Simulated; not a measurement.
# Ti_Ca (+2) in a 54-atom cell of CaO (Fm-3m), part 2 of 2

Wanted: the geometry of Ti_Ca at charge +2 in CaO (Fm-3m), and the states that it brings. We take a cell of 54 host atoms with 1 Ca taken out and 1 Ti put in.

Plane-wave PAW DFT, r2SCAN; relaxation and single points of a defect supercell at fixed charge in a uniform background.

So far: Set-up; Relaxation, r2SCAN.

### Step 3. Levels and charges at this geometry

Level of this step: plane-wave PAW DFT, r2SCAN; single point of a charged defect supercell on the structure relaxed with r2SCAN; PAW set soft_1.

Defect states can disperse in a cell of this size, so the energy is taken again at a 2×2×2 shifted mesh, on the relaxed structure. This run also reports how far each state near the gap is spread.

The sampling is now a 2×2×2 shifted mesh.

Contents of qp2.point/input.yaml:

```yaml
crystal:
  checkpoint: "../qp2.relax.run"
  host: checkpoint
total_charge: 2
basis:
  ecutwfc: 500
  xc_grid: 2
hamiltonian:
  xc: r2scan
  pseudopotentials: { kind: paw, paw: { folder: soft_1 } }
kpoints:
  mp_grid: { grid: [2, 2, 2], shift: [0.5, 0.5, 0.5] }
scf:
  occupations: { method: fermi_dirac, width: 0.01 }
  max_iter: 60
output:
  forces: true
  eigenvalues: true
  charged_corrections:
    epsilon: 3.85
    static_epsilon: 16.67
    defect_position: [0.666667, 0.666667, 0.333333]
  eigenstates: { localisation: true }
  populations: true
checkpoint:
  read: "../qp2.relax.run"
  write: "../qp2.point.run"
  compress: false
  write_wavefunctions: false
  write_every: 100000
```

Command:

```sh
> dft run input.yaml --threads 4 --pin off --max-ram 15073MiB --backend cpu --events-out ev --progress --plain --runs-dir out
```

Numbers of over 12 decimals in the logs are rounded to 6 here.

The program printed:

```text
[...]
crystal.checkpoint: the structure is that of <dir>, a `relax` run, at its step 6: its result, under r2scan at a charge of 2 e; 54 atoms read, 0 with a starting moment; crystal.structure_sha256 for this input is
[...]
Crystal: 54 atoms, lattice volume = 744.345 Å³
Basis set: ecut = 500 eV, 18883 PW (Γ), exchange–correlation on 150×150×150 points (8 copies of the dense FFT grid, shifted against one another)
Bands: 270, of which v1, the nominal top of the filled ones, is band 216 counted from 1 (215 counted from 0)
Symmetry: 1 space group operations
[...]
k-points: 4 of 8 (time reversal used)
[...]
Stability of the state it starts from, as read at its close in the unpolarized treatment: not read negative (Ritz values of 1 − χ₀K, real part plus size of imaginary part, from 1.1 to 1.7, by its mixing steps under no symmetry)
[...]
SCF iter   7: F=-65342.752974 eV  HF=-65342.752974 eV  |F-HF|=4.07e-10  |Δ(HF+E_count)|=   6.57e-8  Δρ=1.01e-6  dr2=5.12e-9  dr2_τ=6.30e-10  ethr=2.31e-11  ⟨swp⟩=20.0  Hψ=5698  notcnv=0
SCF 1 converged in 7 iterations: F = -65342.752974 eV  dr2 = 5.12e-9
[...]
SCF converged after 7 iterations
Free energy (F): -65342.752974 eV
[...]
Internal energy: -65342.752974 eV  (E = F + TS)
E sigma→0 (E₀):  -65342.752974 eV
Fermi energy:    9.129018 eV
[...]
--- Forces (eV/Å), atoms counted from 1 ---
  atom   1  Ca     0.00085016     0.00011740     0.00040857
  atom   2  O      0.00659439     0.00761057    -0.00335675
  [... 10 atoms left out ...]
  atom  13  Ca    -0.00042945    -0.00013465     0.00085393
  [... 1 atom left out ...]
  atom  15  Ca    -0.00494800     0.00032636    -0.00148413
  [... 12 atoms left out ...]
  atom  28  O     -0.00363828    -0.00305079    -0.01252359
  [... 3 atoms left out ...]
  atom  32  O     -0.00236861    -0.01196434    -0.00318909
  [... 1 atom left out ...]
  atom  34  O      0.01197181     0.00174445     0.00405572
  [... 2 atoms left out ...]
  atom  37  Ca    -0.00032331    -0.00059820    -0.00032267
  [... 6 atoms left out ...]
  atom  44  O     -0.01166514    -0.00258590    -0.00378667
  [... 1 atom left out ...]
  atom  46  O      0.00244324     0.01198849     0.00304535
  [... 3 atoms left out ...]
  atom  50  O      0.00361377     0.00319015     0.01209524
  atom  51  Ti     0.00122348     0.00043723     0.00008439
  [... 3 atoms left out ...]
  max |Σ_I F_I| component: 4.97e-2 eV/Å
--- Charged-cell corrections in eV (Makov–Payne, q = +2.000 e, ε = 3.850 of the electrons, 16.670 with the ions) ---
[...]
E_corr1          = +2.383980  (monopole, q²α_M/2εL)
  F Makov-Payne    = n/a  (the rows are of the electrons' constant alone; dft place-levels tells what screens the charge)
[...]
--- Band table (eV) ---
[...]
[... further k-points left out ...]
--- Löwdin populations: 54 sites ---
  site symbol       q [e]
     0     Ca      8.3292
     1      O      7.3573
  [... 10 atoms left out ...]
    12     Ca      8.3278
  [... 1 atom left out ...]
    14     Ca      8.3278
  [... 12 atoms left out ...]
    27      O      7.1518
  [... 3 atoms left out ...]
    31      O      7.1513
  [... 1 atom left out ...]
    33      O      7.1515
  [... 2 atoms left out ...]
    36     Ca      8.3278
  [... 6 atoms left out ...]
    43      O      7.1510
  [... 1 atom left out ...]
    45      O      7.1511
  [... 3 atoms left out ...]
    49      O      7.1506
    50     Ti     10.5885
  [... 3 atoms left out ...]
  spilling = 0.017105 (of n_electrons = 432.000000)
```

It took 62 s on 4 threads of Intel Xeon Platinum 8559C (Emerald Rapids), shared host; peak memory 4.7 GiB; 3.5 min of CPU time.

Under r2SCAN at a 2×2×2 shifted mesh the largest force component on this structure is 0.01 eV/Å.

States next to the filling edge at the first k-point, on the run's own zero (eigenstates.tsv). The participation number counts the atoms that a state is spread over, of 54; bands count from 0.

```
spin  band  energy (eV)  occupation  participation  largest share on  share
both   210        7.143        2.00           17.0               O52   0.12
both   211        7.143        2.00           17.0               O52   0.12
both   212        7.162        2.00           19.5                O8   0.08
both   213        7.264        2.00           22.7               O16   0.06
both   214        7.402        2.00           23.1               O26   0.06
both   215        7.402        2.00           23.1               O26   0.06
both   216       10.874        0.00            1.9              Ti51   0.73
both   217       10.874        0.00            1.9              Ti51   0.73
both   218       10.876        0.00            1.9              Ti51   0.73
both   219       12.243        0.00           42.3              Ti51   0.04
both   220       12.243        0.00           42.3              Ti51   0.04
```

Under r2SCAN at the first k-point of a 2×2×2 shifted mesh, the highest filled state is spread over 23 of 54 atoms, and the lowest empty one, 3.47 eV above it, is spread over 2 of 54 atoms.

Löwdin populations of the atoms near the centre, and their excess over far atoms of the same element, which can also hold differences between inequivalent host sites (the log counts sites from 0):

```
atom  distance from the centre (Å)  electrons  excess
Ti51                          0.01     10.589       -
 O50                          2.05      7.151  -0.206
 O44                          2.05      7.151  -0.206
 O46                          2.06      7.151  -0.206
 O32                          2.06      7.151  -0.206
 O34                          2.06      7.152  -0.205
 O28                          2.06      7.152  -0.205
Ca13                          3.38      8.328  -0.005
```

From the caveats of place-levels on the r2SCAN run of this state at a 2×2×2 shifted mesh, each cut to its opening words:

- charge +2: it parts from the run at its places by a charge that spreads by about 2.4 Å along one vector (1.4 Å or more is wide), by its potential at epsilon 3.85, taken [...]
- charge +2: its alignment with the host at atomic sites is doubtful: the cell is too small to show whether the defect's potential has decayed: take a larger one

### Step 4. Results

```json
{
 "charge": "+2",
 "total moment": "none, the run has no spin polarisation",
 "energy gained in the first finished relaxation of this state as set up": "4.71 eV, from the randomly displaced start",
 "largest displacement from the ideal sites": "0.34 Å",
 "neighbours of Ti51": "O 2.05, O 2.06, O 2.06, O 2.06, O 2.06, O 2.06 Å",
 "move of Ti51 off its site": "0.00 Å",
 "highest filled state at the first k-point": "spread over 23 of 54 atoms",
 "lowest empty state at the first k-point": "3.47 eV above it, spread over 2 of 54 atoms"
}
```

At charge +2 the cell relaxes by 4.71 eV from its start (a figure that depends in part on that start) in its first finished relaxation; after the last one (r2SCAN) atoms stand up to 0.34 Å from the ideal sites; at the first k-point the highest filled state is spread over 23 of 54 atoms and the lowest empty one lies 3.47 eV above it. place-levels (r2SCAN) holds charge +2 at 0 μB, and puts (+2/+1) at 2.62 eV above the valence top, with a gap of 4.20 eV. The energy fell by 4.706 eV from the randomly displaced start; against the sites as typed, O50 ends farthest off, by 0.34 Å, once the mean shift is taken out. Against a neutral run at the same places, place-levels reads the difference in charge as wide (2.41 Å where it is widest against the cell, wide from 1.44 Å); the carrier so read can be that of either run. What this leaves open: r2SCAN makes the gap too small and tends to spread out bound carriers.

[Logs are printed without paths, hosts, clocks, repeated set-up lines and the standing remarks that a program may print on its own settings, such as how far it seeks lower states.]

[Hosts, paths, dates, database ids (printed as entryN), source tags and the programs' standing remarks are cut or masked in the printed files.]

[A defect's name tells the site on which it was built; relaxed atoms can leave that site.]

[For some hosts the program warned that the k-mesh of the response run may be too coarse for force constants and the static dielectric constant; such warnings are not shown here.]
